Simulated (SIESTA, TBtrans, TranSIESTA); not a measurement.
## Green-function transport: point contact of two Pd(111) tips, apexes (Pd and Pd) 3.14 Å apart as built, 3 x 3 cell (relaxed at zero bias, lead layers held)

The experiment to be met: low-temperature conductance histograms of Rh, Pd, Ir and Pt show a single peak, centred between 1.5 and 2.5 G0, taken as a one-atom contact (Quantum properties of atomic-sized conductors (review, 2002), arXiv cond-mat/0208239). Aim: how much does the transmission of point contact of two Pd(111) tips, apexes (Pd and Pd) 3.14 Å apart as built, 3 x 3 cell (relaxed at zero bias, lead layers held) hang on the level of theory, and what does each level cost? The current runs along the third cell vector; the first and last atoms are layers of the leads.

Program: SIESTA 5.4.2, TBtrans 5.4.2 and TranSIESTA 5.4.2. Level of theory: PBE, numerical atomic orbitals (SZP), PseudoDojo norm-conserving files converted to PSML; other levels are named step by step, in the first sound run; inputs show where later runs differ. Results are calculated unless marked as measured.

In doubt: a PseudoDojo file used here is known to give poor structures and forces, which bears on pressures, cells, forces and phonons.

## Step 1: The structure

The cell holds 71 atoms: 71 Pd. Cell: a = 8.358 Å, b = 8.358 Å, c = 25.660 Å, α = 90.0°, β = 90.0°, γ = 60.0°. Regions: left electrode layer, 27 atoms (27 Pd); scattering region, 17 atoms (17 Pd); right electrode layer, 27 atoms (27 Pd). The structure's axis is c.

## Step 2: Relaxation with the leads held

The cell was put together by a script, and a conductance hangs on how the channel binds, so the channel relaxes first, in a cell of fixed length. The input lists the atoms that are held; the electrode layers are among them, since they must match the electrode run.

Input file RELAX.fdf:

```
SystemLabel RELAX
NumberOfAtoms 71
NumberOfSpecies 1
%block ChemicalSpeciesLabel
  1 46 Pd
%endblock ChemicalSpeciesLabel
LatticeConstant 1.0 Ang
%block LatticeVectors
  8.358002 0.000000 0.000000
  4.179001 7.238242 0.000000
  0.000000 0.000000 25.660125
%endblock LatticeVectors
AtomicCoordinatesFormat Ang
%block AtomicCoordinatesAndAtomicSpecies
  0.000000 0.000000 1.137380 1
  1.393000 2.412747 1.137380 1
  2.786001 4.825495 1.137380 1
  2.786001 0.000000 1.137380 1
  4.179001 2.412747 1.137380 1
  5.572001 4.825495 1.137380 1
  5.572001 0.000000 1.137380 1
  6.965002 2.412747 1.137380 1
  8.358002 4.825495 1.137380 1
  1.393000 0.804249 3.412140 1
  2.786001 3.216997 3.412140 1
  4.179001 5.629744 3.412140 1
  4.179001 0.804249 3.412140 1
  5.572001 3.216997 3.412140 1
  6.965002 5.629744 3.412140 1
  6.965002 0.804249 3.412140 1
  8.358002 3.216997 3.412140 1
  9.751003 5.629744 3.412140 1
  2.786001 1.608498 5.686900 1
  4.179001 4.021246 5.686900 1
  5.572001 6.433993 5.686900 1
  5.572001 1.608498 5.686900 1
  6.965002 4.021246 5.686900 1
  8.358002 6.433993 5.686900 1
  8.358002 1.608498 5.686900 1
  9.751003 4.021246 5.686900 1
  11.144003 6.433993 5.686900 1
  5.572001 4.825495 7.961660 1
  4.179001 2.412747 7.961660 1
  6.965002 2.412747 7.961660 1
  5.572001 3.216997 10.122682 1
  5.572001 3.216997 13.262682 1
  5.572001 4.825495 15.423704 1
  4.179001 2.412747 15.423704 1
  6.965002 2.412747 15.423704 1
  2.786001 1.608498 17.698464 1
  4.179001 4.021246 17.698464 1
  5.572001 6.433993 17.698464 1
  5.572001 1.608498 17.698464 1
  6.965002 4.021246 17.698464 1
  8.358002 6.433993 17.698464 1
  8.358002 1.608498 17.698464 1
  9.751003 4.021246 17.698464 1
  11.144003 6.433993 17.698464 1
  0.000000 0.000000 19.973224 1
  1.393000 2.412747 19.973224 1
  2.786001 4.825495 19.973224 1
  2.786001 0.000000 19.973224 1
  4.179001 2.412747 19.973224 1
  5.572001 4.825495 19.973224 1
  5.572001 0.000000 19.973224 1
  6.965002 2.412747 19.973224 1
  8.358002 4.825495 19.973224 1
  1.393000 0.804249 22.247985 1
  2.786001 3.216997 22.247985 1
  4.179001 5.629744 22.247985 1
  4.179001 0.804249 22.247985 1
  5.572001 3.216997 22.247985 1
  6.965002 5.629744 22.247985 1
  6.965002 0.804249 22.247985 1
  8.358002 3.216997 22.247985 1
  9.751003 5.629744 22.247985 1
  2.786001 1.608498 24.522745 1
  4.179001 4.021246 24.522745 1
  5.572001 6.433993 24.522745 1
  5.572001 1.608498 24.522745 1
  6.965002 4.021246 24.522745 1
  8.358002 6.433993 24.522745 1
  8.358002 1.608498 24.522745 1
  9.751003 4.021246 24.522745 1
  11.144003 6.433993 24.522745 1
%endblock AtomicCoordinatesAndAtomicSpecies
XC.Functional GGA
XC.Authors PBE
PAO.BasisSize SZP
PAO.EnergyShift 0.01 Ry
PAO.SplitNorm 0.15
Mesh.Cutoff 300 Ry
ElectronicTemperature 800 K
Spin non-polarized
MaxSCFIterations 100
SCF.MustConverge false
SCF.DM.Tolerance 0.0002
SCF.H.Tolerance 0.002 eV
SCF.Mixer.Method Pulay
SCF.Mixer.Weight 0.05
SCF.Mixer.History 10
WriteMullikenPop 1
%block kgrid.MonkhorstPack
  4 0 0 0.0
  0 4 0 0.0
  0 0 2 0.0
%endblock kgrid.MonkhorstPack
MD.TypeOfRun Broyden
MD.Steps 30
MD.MaxForceTol 0.05 eV/Ang
MD.MaxDispl 0.15 Ang
Geometry.Must.Converge false
WriteForces true
WriteMDXmol true
%block Geometry.Constraints
  atom [1 -- 27]
  atom [36 -- 71]
%endblock Geometry.Constraints
```

Started as:

```console
$ OMP_NUM_THREADS=1 mpirun -n 8 siesta RELAX.fdf > relax.out
```

Output:

```text
[set-up: chosen lines alone; mixer, timer, moment and ruler lines and repeats of a warning are left out throughout]
                           *  WELCOME TO SIESTA  *
reinit: Reading from file RELAX.fdf
reinit: System Label: RELAX
Semicore shell(s) with  8 electrons included in the valence for Pd
%block PAO.Basis                 # Define Basis set
# WARNING: This information might be incomplete!
Pd                    5                    # Species label, number of l-shells
 n=4   0   1                         # n, l, Nzeta
   2.568
   1.000
 n=5   0   1                         # n, l, Nzeta
   7.504
   1.000
 n=4   1   1                         # n, l, Nzeta
   2.914
   1.000
 n=5   1   1                         # n, l, Nzeta
   7.504
   1.000
 n=4   2   1                         # n, l, Nzeta
   4.908
   1.000
%endblock PAO.Basis
siesta: System type = bulk
initatomlists: Number of atoms, orbitals, and projectors:     71   923  1278
redata: Spin configuration                          = none
redata: Mesh Cutoff                                 =   300.0000 Ry
redata: Max. number of SCF Iter                     =      100
Total number of electrons:  1278.000000
siesta: k-grid: Number of k-points = 23
  [ 1 -- 27 ]
  [ 36 -- 71 ]
                        Begin Broyden opt. move =      0
Attempting to read DM from file... Failed...
InitMesh: MESH = 80 x 80 x 270 = 1728000
InitMesh: Mesh cutoff (required, used) =   300.000   305.993 Ry
[...]
iscf     Eharris(eV)        E_KS(eV)     FreeEng(eV)     dDmax    Ef(eV) dHmax(eV)
   scf:    1  -261065.320975  -261543.967421  -261546.376480  0.751456 -4.880437 29.948546
   scf:    2  -249698.331879  -258027.950901  -258029.283336  1.007618 -4.901847203.862921
   scf:    3  -261606.783533  -261611.584484  -261614.066502  1.005534 -5.026042 15.585180
   scf:    4  -261623.345253  -261623.854275  -261626.364845  0.025693 -5.037998 11.092626
   scf:    5  -261630.957310  -261628.389028  -261630.909179  0.010750 -5.043844  7.527123
   scf:    6  -261643.812002  -261642.190275  -261644.790391  0.135165 -5.176691  3.625694
   scf:    7  -261570.945291  -261620.139921  -261622.747194  0.211129 -5.467308 16.056187
   scf:    8  -261628.770784  -261625.537444  -261628.175361  0.087814 -5.510305 10.674483
   scf:    9  -261648.815586  -261646.657414  -261649.397838  0.234954 -5.634455  6.250152
   scf:   10  -261621.981124  -261643.060870  -261645.788382  0.055765 -5.725132  5.875188
   scf:   11  -261641.706097  -261648.960460  -261651.722551  0.073547 -5.731003  4.323188
   scf:   12  -261648.862039  -261650.538221  -261653.300484  0.016476 -5.736862  1.504699
[... 142 or more further cycles, with the geometry moves between them ...]
   scf:    2  -258098.359909  -260471.151617  -260472.836279  0.274865 -5.314854108.543519
   scf:    3  -261672.702870  -261651.085843  -261653.851646  0.271353 -5.674461  1.507454
   scf:    4  -261651.243574  -261651.239875  -261654.006053  0.003451 -5.674198  0.620050
   scf:    5  -261651.297331  -261651.291563  -261654.057573  0.003820 -5.674198  0.253335
   scf:    6  -261651.300478  -261651.299361  -261654.065103  0.001830 -5.674073  0.051693
   scf:    7  -261651.298576  -261651.299345  -261654.065077  0.000488 -5.674167  0.051012
   scf:    8  -261651.299587  -261651.299573  -261654.065307  0.000185 -5.674151  0.010487
   scf:    9  -261651.299677  -261651.299628  -261654.065325  0.000117 -5.674176  0.007712
   scf:   10  -261651.299853  -261651.299743  -261654.065351  0.000136 -5.674217  0.006790
   scf:   11  -261651.300133  -261651.299942  -261654.065376  0.000278 -5.674265  0.004625
   scf:   12  -261651.300227  -261651.300086  -261654.065383  0.000210 -5.674289  0.002051
   scf:   13  -261651.300115  -261651.300101  -261654.065384  0.000020 -5.674282  0.001954
SCF Convergence by DM+H criterion
max |DM_out - DM_in|         :     0.0000200441
max |H_out - H_in|      (eV) :     0.0019540725
SCF cycle converged after 13 iterations
[...]
siesta: E_KS(eV) =          -261651.3001
[...]
Max    0.033616    constrained
[...]
outcoor: Relaxed atomic coordinates (Ang):
[...]
siesta: Final energy (eV):
siesta:  Band Struct. =  -42005.904201
siesta:       Kinetic =   87121.633556
siesta:       Hartree =  476753.106309
siesta:         Edftu =       0.000000
siesta:       Eso     =       0.000000
siesta:    Ext. field =       0.000000
siesta:         Exch. =  -38422.031191
siesta:         Corr. =   -2305.392191
siesta:     Bulk bias =       0.000000
siesta:   Exch.-corr. =  -40727.423382
siesta:  Ion-electron =-1049008.302051
siesta:       Ion-ion =  264209.685467
siesta:       Ekinion =       0.000000
siesta: D3 dispersion =       0.000000
siesta:         Total = -261651.300101
siesta:         Fermi =      -5.674282
[...]
WARNING: BASIS_ENTHALPY and BASIS_HARRIS_ENTHALPY files are deprecated. They will be removed in future releases.
[...]
Job completed
Job completed
```

The job ended after 2.1 h (8 MPI ranks of Arm Neoverse N1, shared host; peak memory 2.2 GiB).

The steps of the relaxation:

```csv
step,energy less that of the first step (eV)
1,0.0000
2,-0.0634
3,-0.2251
4,-0.1567
5,-0.2562
6,-0.0823
7,-0.3668
8,-0.3926
9,-0.3772
10,-0.3960
```

The atoms that moved most (Å):

```csv
atom,dx,dy,dz,length
Pd31,0.000,0.000,-0.220,0.220
Pd32,0.000,0.000,0.218,0.218
Pd29,0.006,0.004,-0.137,0.137
Pd30,-0.006,0.004,-0.136,0.136
Pd28,0.001,-0.007,-0.136,0.136
Pd34,0.005,0.003,0.132,0.132
Pd35,-0.005,0.003,0.131,0.132
Pd33,0.001,-0.006,0.131,0.132
```

This step gave:

```yaml
free_energy: -261654.0654 eV
fermi_energy: -5.674 eV
orbitals: 923
largest_force_component_on_a_free_atom: 0.03362 eV/Å
geometry_steps: 11
```

The path lists 10 of the run's 11 geometries; the energy of the last one is missing from the table. From the first geometry to the last the energy changes by -0.390 eV.

## Step 3: Bulk run of the lead

This step: PBE, numerical atomic orbitals (SZP), PseudoDojo norm-conserving files converted to PSML; periodic bulk run (SIESTA 5.4.2).

System of this step: principal layer of the lead. The cell holds 27 atoms: 27 Pd. Its edges and angles: a = 8.358 Å, b = 8.358 Å, c = 6.824 Å, α = 90.0°, β = 90.0°, γ = 60.0°. The structure's axis is c.

First the electrode alone: a periodic run of one principal layer, saved for the self-energies. Its Fermi level is the reference for all that follows.

Input file ELEC.fdf:

```
SystemLabel ELEC
NumberOfAtoms 27
NumberOfSpecies 1
%block ChemicalSpeciesLabel
  1 46 Pd
%endblock ChemicalSpeciesLabel
LatticeConstant 1.0 Ang
%block LatticeVectors
  8.358002 0.000000 0.000000
  4.179001 7.238242 0.000000
  0.000000 0.000000 6.824280
%endblock LatticeVectors
AtomicCoordinatesFormat Ang
%block AtomicCoordinatesAndAtomicSpecies
  0.000000 0.000000 1.137380 1
  1.393000 2.412747 1.137380 1
  2.786001 4.825495 1.137380 1
  2.786001 0.000000 1.137380 1
  4.179001 2.412747 1.137380 1
  5.572001 4.825495 1.137380 1
  5.572001 0.000000 1.137380 1
  6.965002 2.412747 1.137380 1
  8.358002 4.825495 1.137380 1
  1.393000 0.804249 3.412140 1
  2.786001 3.216997 3.412140 1
  4.179001 5.629744 3.412140 1
  4.179001 0.804249 3.412140 1
  5.572001 3.216997 3.412140 1
  6.965002 5.629744 3.412140 1
  6.965002 0.804249 3.412140 1
  8.358002 3.216997 3.412140 1
  9.751003 5.629744 3.412140 1
  2.786001 1.608498 5.686900 1
  4.179001 4.021246 5.686900 1
  5.572001 6.433993 5.686900 1
  5.572001 1.608498 5.686900 1
  6.965002 4.021246 5.686900 1
  8.358002 6.433993 5.686900 1
  8.358002 1.608498 5.686900 1
  9.751003 4.021246 5.686900 1
  11.144003 6.433993 5.686900 1
%endblock AtomicCoordinatesAndAtomicSpecies
XC.Functional GGA
XC.Authors PBE
PAO.BasisSize SZP
PAO.EnergyShift 0.01 Ry
PAO.SplitNorm 0.15
Mesh.Cutoff 300 Ry
ElectronicTemperature 300 K
Spin non-polarized
MaxSCFIterations 200
SCF.MustConverge true
SCF.DM.Tolerance 0.0001
SCF.H.Tolerance 0.001 eV
SCF.Mixer.Method Pulay
SCF.Mixer.Weight 0.05
SCF.Mixer.History 10
WriteMullikenPop 1
%block kgrid.MonkhorstPack
  4 0 0 0.0
  0 4 0 0.0
  0 0 14 0.0
%endblock kgrid.MonkhorstPack
Diag.ParallelOverK true
TS.HS.Save true
TS.DE.Save true
```

Started as:

```console
$ OMP_NUM_THREADS=1 mpirun -n 8 siesta ELEC.fdf > periodic.lead.out
```

Output:

```text
[set-up: chosen lines alone; mixer, timer, moment and ruler lines and repeats of a warning are left out throughout]
                           *  WELCOME TO SIESTA  *
reinit: Reading from file ELEC.fdf
reinit: System Label: ELEC
Semicore shell(s) with  8 electrons included in the valence for Pd
%block PAO.Basis                 # Define Basis set
# WARNING: This information might be incomplete!
Pd                    5                    # Species label, number of l-shells
 n=4   0   1                         # n, l, Nzeta
   2.568
   1.000
 n=5   0   1                         # n, l, Nzeta
   7.504
   1.000
 n=4   1   1                         # n, l, Nzeta
   2.914
   1.000
 n=5   1   1                         # n, l, Nzeta
   7.504
   1.000
 n=4   2   1                         # n, l, Nzeta
   4.908
   1.000
%endblock PAO.Basis
siesta: System type = bulk
initatomlists: Number of atoms, orbitals, and projectors:     27   351   486
redata: Spin configuration                          = none
redata: Mesh Cutoff                                 =   300.0000 Ry
redata: Max. number of SCF Iter                     =      200
Total number of electrons:   486.000000
siesta: k-grid: Number of k-points = 124
Attempting to read DM from file... Failed...
InitMesh: MESH = 80 x 80 x 72 = 460800
InitMesh: Mesh cutoff (required, used) =   300.000   307.647 Ry
[...]
iscf     Eharris(eV)        E_KS(eV)     FreeEng(eV)     dDmax    Ef(eV) dHmax(eV)
   scf:    1   -99368.327323   -99502.777112   -99502.930409  0.751551 -4.842413  3.379944
   scf:    2   -99505.118713   -99503.961803   -99504.116732  0.006591 -4.950619  3.062931
   scf:    3   -99512.184934   -99509.394767   -99509.560866  0.061827 -5.992314  0.023328
   scf:    4   -99509.396539   -99509.395983   -99509.562144  0.001214 -5.977440  0.035137
   scf:    5   -99509.394930   -99509.395542   -99509.562902  0.001567 -5.979883  0.027306
   scf:    6   -99509.394958   -99509.395263   -99509.563063  0.000534 -5.983732  0.016304
   scf:    7   -99509.395167   -99509.395217   -99509.563116  0.000182 -5.985079  0.012253
   scf:    8   -99509.394612   -99509.394917   -99509.563175  0.000368 -5.988357  0.004427
   scf:    9   -99509.394882   -99509.394901   -99509.563185  0.000180 -5.989286  0.001697
   scf:   10   -99509.394909   -99509.394905   -99509.563186  0.000035 -5.989436  0.001292
   scf:   11   -99509.394919   -99509.394912   -99509.563186  0.000013 -5.989408  0.001328
   scf:   12   -99509.394863   -99509.394887   -99509.563186  0.000038 -5.990173  0.000242
SCF Convergence by DM+H criterion
max |DM_out - DM_in|         :     0.0000378924
max |H_out - H_in|      (eV) :     0.0002417460
SCF cycle converged after 12 iterations
[...]
siesta: E_KS(eV) =           -99509.3949
[...]
Max    0.007307    constrained
[...]
siesta: Final energy (eV):
siesta:  Band Struct. =  -16178.757331
siesta:       Kinetic =   33094.708185
siesta:       Hartree =   19154.514962
siesta:         Edftu =       0.000000
siesta:       Eso     =       0.000000
siesta:    Ext. field =       0.000000
siesta:         Exch. =  -14609.252889
siesta:         Corr. =    -880.848562
siesta:     Bulk bias =       0.000000
siesta:   Exch.-corr. =  -15490.101451
siesta:  Ion-electron =  -74791.225426
siesta:       Ion-ion =  -61477.291157
siesta:       Ekinion =       0.000000
siesta: D3 dispersion =       0.000000
siesta:         Total =  -99509.394887
siesta:         Fermi =      -5.990173
[...]
WARNING: BASIS_ENTHALPY and BASIS_HARRIS_ENTHALPY files are deprecated. They will be removed in future releases.
[...]
Mulliken Atomic Populations:
Atom #   charge [q] valence [e]  Species
     1    -0.000035   18.000035  Pd
     2     0.000008   17.999992  Pd
     3     0.000008   17.999992  Pd
     4     0.000008   17.999992  Pd
     5     0.000003   17.999997  Pd
     6     0.000007   17.999993  Pd
     7     0.000008   17.999992  Pd
     8     0.000007   17.999993  Pd
     9     0.000003   17.999997  Pd
    10    -0.000011   18.000011  Pd
    11     0.000001   17.999999  Pd
    12    -0.000011   18.000011  Pd
    13     0.000001   17.999999  Pd
    14     0.000001   17.999999  Pd
    15     0.000007   17.999993  Pd
    16    -0.000011   18.000011  Pd
    17     0.000007   17.999993  Pd
    18     0.000008   17.999992  Pd
    19     0.000008   17.999992  Pd
    20     0.000007   17.999993  Pd
    21    -0.000011   18.000011  Pd
    22     0.000007   17.999993  Pd
    23     0.000001   17.999999  Pd
    24     0.000001   17.999999  Pd
    25    -0.000011   18.000011  Pd
    26     0.000001   17.999999  Pd
    27    -0.000011   18.000011  Pd
--------------------
 Total    -0.000000
[...]
Job completed
Job completed
```

It took 89 s on 8 MPI ranks; peak memory 1.8 GiB.

This step gave:

| Quantity | Value |
| --- | --- |
| free energy | -99509.5632 eV |
| Fermi energy | -5.990 eV |
| orbitals | 351 |
| largest coupling past the next principal layer | 0 eV |

SIESTA lists orbital radii in bohr. The longest on the lead's atoms, 7.50 bohr, is 3.97 Å, so two such orbitals overlap up to 7.94 Å; the nearest atoms of layers two apart are 9.24 Å apart. The projectors of the pseudopotentials let the Hamiltonian reach a little farther than the overlap.

The open system couples each principal layer to its neighbours alone. The stored Hamiltonian has no element past the next layer.

(Part 1 of 4 ends here.)

[Logs are printed without paths, hosts, clocks, repeated set-up lines and the standing remarks that a program may print on its own settings, such as how far it seeks lower states.]

[Hosts, paths, dates, database ids (printed as entryN), source tags and the programs' standing remarks are cut or masked in the printed files.]

[The hand estimate by Mott's formula is printed only where it lies within 25 % of the full integral.]
